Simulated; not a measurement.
**Phonon transport in KI (Fm-3m)**

It takes space group Fm-3m (No. 225, cubic). The conventional cell has a = 6.818 Å, b = 6.818 Å, c = 6.818 Å, α = 90.00°, β = 90.00°, γ = 90.00°. Nearest to K lie 6 I at 3.41 Å. Nearest to I lie 6 K at 3.41 Å. Farther neighbours and most contacts between anions are not listed.

```xyz
2
Lattice="0.0000 3.4089 3.4089 3.4089 0.0000 3.4089 3.4089 3.4089 0.0000" Properties=species:S:1:pos:R:3 pbc="T T T"
K     0.0000    0.0000    0.0000
I     3.4089    3.4089    3.4089
```

| Quantity | Value |
| --- | --- |
| method | DFT LDA, scalar-relativistic, plane waves, PAW; PAW set soft_1 |
| program | unnamed code |
| settings of one run | cutoff 420 eV, 6×6×6 k-mesh, fixed occupations, search for lower states off, third order supercell 3×3×3, pair cutoff 4.971 Å, distances inside cutoff 2, atoms in the supercell 54, q-mesh of the transport sums 15×15×15, isotopes natural, dipole term asked on, 6×6×6 q-mesh, PAW set soft 1 |
| notes | The program’s warnings: rigid motions undeclared and third order batch solves more supercells. A measured thermal conductivity near room temperature is 2.6 W/m/K (arXiv:1611.05714); the calculated 6.85 W/m/K differs by +164 %. The relaxed cell is 10 % smaller in volume than the database cell, which stiffens most phonons and usually raises κ; no run here tested that. Four-phonon, defect and boundary scattering, which are left out, would lower the calculated value; thermal expansion is left out too. The conductivities include the coherence part between close branches; the shares for grains, isotopes, branches and paths are of the relaxation-time populations alone. Cubic couplings among atoms farther apart than the pair cutoff are dropped, and neither the cutoff nor the q-mesh was shown to be converged here. |
| highest frequency | 146.1 cm⁻¹ |
| Debye temperature from the second moment | 169 K |
| κ at 300 K (relaxation time) | 6.221 W/m/K |
| κ at 300 K (full solution) | 6.853 W/m/K |
| mean free path at half of κ | 41.3 nm |
| share of κ above the three lowest branches | 0.02 |

The lattice of KI conducts 6.85 W/(m K) at 300 K by LDA (mean over directions, full solution). The full solution lies +10 % from the relaxation-time value at 300 K.

### NaF (Villiaumite, Fm-3m): lattice thermal conductivity

The structure is cubic, space group Fm-3m (No. 225). Conventional cell: a = 4.629 Å, b = 4.629 Å, c = 4.629 Å, α = 90.00°, β = 90.00°, γ = 90.00°. Nearest to Na lie 6 F at 2.31 Å. F has 6 Na at 2.31 Å nearest. Farther neighbours and most contacts between anions are not listed.

```xyz
2
Lattice="0.0000 2.3143 2.3143 2.3143 0.0000 2.3143 2.3143 2.3143 0.0000" Properties=species:S:1:pos:R:3 pbc="T T T"
Na    0.0000    0.0000    0.0000
F     2.3143    2.3143    2.3143
```

| Property | Result |
| --- | --- |
| method | DFT PBEsol, scalar-relativistic, plane waves, PAW; PAW set soft_1 |
| program | unnamed code |
| settings of one run | cutoff 420 eV, 8×8×8 k-mesh, fixed occupations, search for lower states off, third order supercell 4×4×4, pair cutoff 5.325 Å, distances inside cutoff 5, atoms in the supercell 128, q-mesh of the transport sums 23×23×23, isotopes natural, dipole term asked on, 4×4×4 supercell, PAW set soft 1 |
| cost | 4 runs, 2.5 min in all on 1 × NVIDIA GB200 with 18 threads of Arm Neoverse V2, shared host (the runs of this entry) |
| notes | The program’s warnings: rigid motions undeclared. A measured thermal conductivity near room temperature is 18.4 W/m/K (arXiv:1611.05714); the calculated 23.6 W/m/K differs by +28 %. Four-phonon, defect and boundary scattering, which are left out, would lower the calculated value; thermal expansion is left out too. The conductivities include the coherence part between close branches; the shares for grains, isotopes, branches and paths are of the relaxation-time populations alone. Cubic couplings among atoms farther apart than the pair cutoff are dropped, and neither the cutoff nor the q-mesh was shown to be converged here. |
| highest frequency | 400.6 cm⁻¹ |
| Debye temperature from the second moment | 422 K |
| κ at 300 K (relaxation time) | 23.59 W/m/K |
| mean free path at half of κ | 19.6 nm |
| share of κ above the three lowest branches | 0.141 |

The lattice of NaF (Villiaumite) conducts 23.6 W/(m K) at 300 K by PBEsol (mean over directions, relaxation-time solution). Above 300 K the relaxation-time κ falls as T^-0.97, near the 1/T law of three-phonon scattering.

**RbCl (Fm-3m): lattice thermal conductivity**

Symmetry: Fm-3m, No. 225, cubic system. The conventional cell has a = 6.377 Å, b = 6.377 Å, c = 6.377 Å, α = 90.00°, β = 90.00°, γ = 90.00°. Nearest to Rb lie 6 Cl at 3.19 Å. Cl has 6 Rb at 3.19 Å nearest. Farther neighbours and most contacts between anions are not listed.

```xyz
2
Lattice="0.0000 3.1887 3.1887 3.1887 0.0000 3.1887 3.1887 3.1887 0.0000" Properties=species:S:1:pos:R:3 pbc="T T T"
Rb    0.0000    0.0000    0.0000
Cl    3.1887    3.1887    3.1887
```

| Property | Result |
| --- | --- |
| method | DFT LDA, scalar-relativistic, plane waves, PAW; PAW set soft_1 |
| program | unnamed code |
| settings of one run | cutoff 420 eV, 6×6×6 k-mesh, fixed occupations, search for lower states off, third order supercell 3×3×3, pair cutoff 4.659 Å, distances inside cutoff 2, atoms in the supercell 54, q-mesh of the transport sums 17×17×17, isotopes natural, dipole term asked on, 6×6×6 q-mesh, PAW set soft 1 |
| cost | 4 runs, 67 s in all on 1 × NVIDIA GB200 with 18 threads of Arm Neoverse V2, shared host (the runs of this entry) |
| notes | The database entry behind the starting cell differs from later determinations by our own check (about 0.5 % short). The program’s warnings: rigid motions undeclared. A measured thermal conductivity near room temperature is 2.8 W/m/K (arXiv:1611.05714); the calculated 5.15 W/m/K differs by +84 %. The relaxed cell is 8 % smaller in volume than the database cell, which stiffens most phonons and usually raises κ; no run here tested that. Four-phonon, defect and boundary scattering, which are left out, would lower the calculated value; thermal expansion is left out too. The conductivities include the coherence part between close branches; the shares for grains, isotopes, branches and paths are of the relaxation-time populations alone. Cubic couplings among atoms farther apart than the pair cutoff are dropped, and neither the cutoff nor the q-mesh was shown to be converged here. |
| highest frequency | 183 cm⁻¹ |
| Debye temperature from the second moment | 201 K |
| κ at 300 K (relaxation time) | 5.021 W/m/K |
| κ at 300 K (full solution) | 5.152 W/m/K |
| mean free path at half of κ | 19.9 nm |
| share of κ above the three lowest branches | 0.033 |

The lattice of RbCl conducts 5.15 W/(m K) at 300 K by LDA (mean over directions, full solution). The full solution lies +3 % from the relaxation-time value at 300 K, so the relaxation-time approximation serves here.

### Phonon transport in KBr (Fm-3m)

Symmetry: Fm-3m, No. 225, cubic system. Conventional cell: a = 6.372 Å, b = 6.372 Å, c = 6.372 Å, α = 90.00°, β = 90.00°, γ = 90.00°. Nearest to K lie 6 Br at 3.19 Å. Nearest to Br lie 6 K at 3.19 Å. Farther neighbours and most contacts between anions are not listed.

```xyz
2
Lattice="0.0000 3.1860 3.1860 3.1860 0.0000 3.1860 3.1860 3.1860 0.0000" Properties=species:S:1:pos:R:3 pbc="T T T"
K     0.0000    0.0000    0.0000
Br    3.1860    3.1860    3.1860
```

* method: DFT LDA, scalar-relativistic, plane waves, PAW; PAW set soft_1
* program: unnamed code
* settings of one run: cutoff 420 eV, 6×6×6 k-mesh, fixed occupations, search for lower states off, third order supercell 3×3×3, pair cutoff 4.656 Å, distances inside cutoff 2, atoms in the supercell 54, q-mesh of the transport sums 17×17×17, isotopes natural, dipole term asked on, 6×6×6 q-mesh, PAW set soft 1
* cost: 5 runs, 59 s in all on 1 × NVIDIA GB200 with 18 threads of Arm Neoverse V2, shared host (the runs of this entry)
* notes: The program’s warnings: rigid motions undeclared. A measured thermal conductivity near room temperature is 3.4 W/m/K (arXiv:1611.05714); the calculated 5.49 W/m/K differs by +61 %. The relaxed cell is 10 % smaller in volume than the database cell, which stiffens most phonons and usually raises κ; no run here tested that. Four-phonon, defect and boundary scattering, which are left out, would lower the calculated value; thermal expansion is left out too. The conductivities include the coherence part between close branches; the shares for grains, isotopes, branches and paths are of the relaxation-time populations alone. Cubic couplings among atoms farther apart than the pair cutoff are dropped, and neither the cutoff nor the q-mesh was shown to be converged here.
* highest frequency: 172.1 cm⁻¹
* Debye temperature from the second moment: 196 K
* κ at 300 K (relaxation time): 5.173 W/m/K
* κ at 300 K (full solution): 5.487 W/m/K
* mean free path at half of κ: 17.3 nm
* share of κ above the three lowest branches: 0.05

The lattice of KBr conducts 5.49 W/(m K) at 300 K by LDA (mean over directions, full solution). The full solution lies +6 % from the relaxation-time value at 300 K.

### LiH (Fm-3m): lattice thermal conductivity

It takes space group Fm-3m (No. 225, cubic). Conventional cell: a = 3.908 Å, b = 3.908 Å, c = 3.908 Å, α = 90.00°, β = 90.00°, γ = 90.00°. Li has 6 H at 1.95 Å nearest. H has 6 Li at 1.95 Å nearest. Farther neighbours are not listed.

* method: DFT LDA, scalar-relativistic, plane waves, PAW; PAW set soft_1
* program: unnamed code
* settings of one run: cutoff 420 eV, 10×10×10 k-mesh, fixed occupations, search for lower states off, third order supercell 5×5×5, pair cutoff 4.937 Å, distances inside cutoff 6, atoms in the supercell 250, q-mesh of the transport sums 27×27×27, isotopes natural, dipole term asked on, 5×5×5 supercell, PAW set soft 1
* cost: 5 runs, 3.7 min in all on 1 × NVIDIA GB200 with 18 threads of Arm Neoverse V2, shared host (the runs of this entry)
* notes: The database entry behind the starting cell differs from later determinations by our own check (the deuteride, about 0.2 % short). The program’s warnings: rigid motions undeclared and third order batch solves more supercells. A measured thermal conductivity near room temperature is 15 W/m/K (arXiv:1611.05714); the calculated 30.6 W/m/K differs by +104 %. The relaxed cell is 12 % smaller in volume than the database cell, which stiffens most phonons and usually raises κ; no run here tested that. Four-phonon, defect and boundary scattering, which are left out, would lower the calculated value; thermal expansion is left out too. The conductivities include the coherence part between close branches; the shares for grains, isotopes, branches and paths are of the relaxation-time populations alone. Cubic couplings among atoms farther apart than the pair cutoff are dropped, and neither the cutoff nor the q-mesh was shown to be converged here.
* highest frequency: 1107 cm⁻¹
* Debye temperature from the second moment: 1298 K
* κ at 300 K (relaxation time): 30.6 W/m/K
* mean free path at half of κ: 26.9 nm
* share of κ above the three lowest branches: 0.03

The lattice of LiH conducts 30.6 W/(m K) at 300 K by LDA (mean over directions, relaxation-time solution). Above 300 K the relaxation-time κ falls as T^-1.04, near the 1/T law of three-phonon scattering.

Wall times in the study that this comes from, which may hold more runs than are used here (LDA, KI, cutoff 420 eV), all on 1 × NVIDIA GB200 with 18 threads of Arm Neoverse V2, shared host:

| run | atoms | k-mesh | q-mesh | third-order supercell | dense mesh | runs | wall time |
| --- | --- | --- | --- | --- | --- | --- | --- |
| SCF | 2 | 4×4×4 | – | – | – | 1 | 1.4 s |
| cell relaxation | 2 | 6×6×6 | – | – | – | 3 | 2.2 to 2.8 s each |
| finite-displacement phonons and thermal conductivity | 2 in the unit cell | 6×6×6 | 6×6×6 | 3×3×3 | 15×15×15 | 1 | 1.8 min |

[Logs are printed without paths, hosts, clocks, repeated set-up lines and the standing remarks that a program may print on its own settings, such as how far it seeks lower states.]

[Hosts, paths, dates, database ids (printed as entryN), source tags and the programs' standing remarks are cut or masked in the printed files.]

[A step with changed settings may run another functional than the one named; its input shows which.]
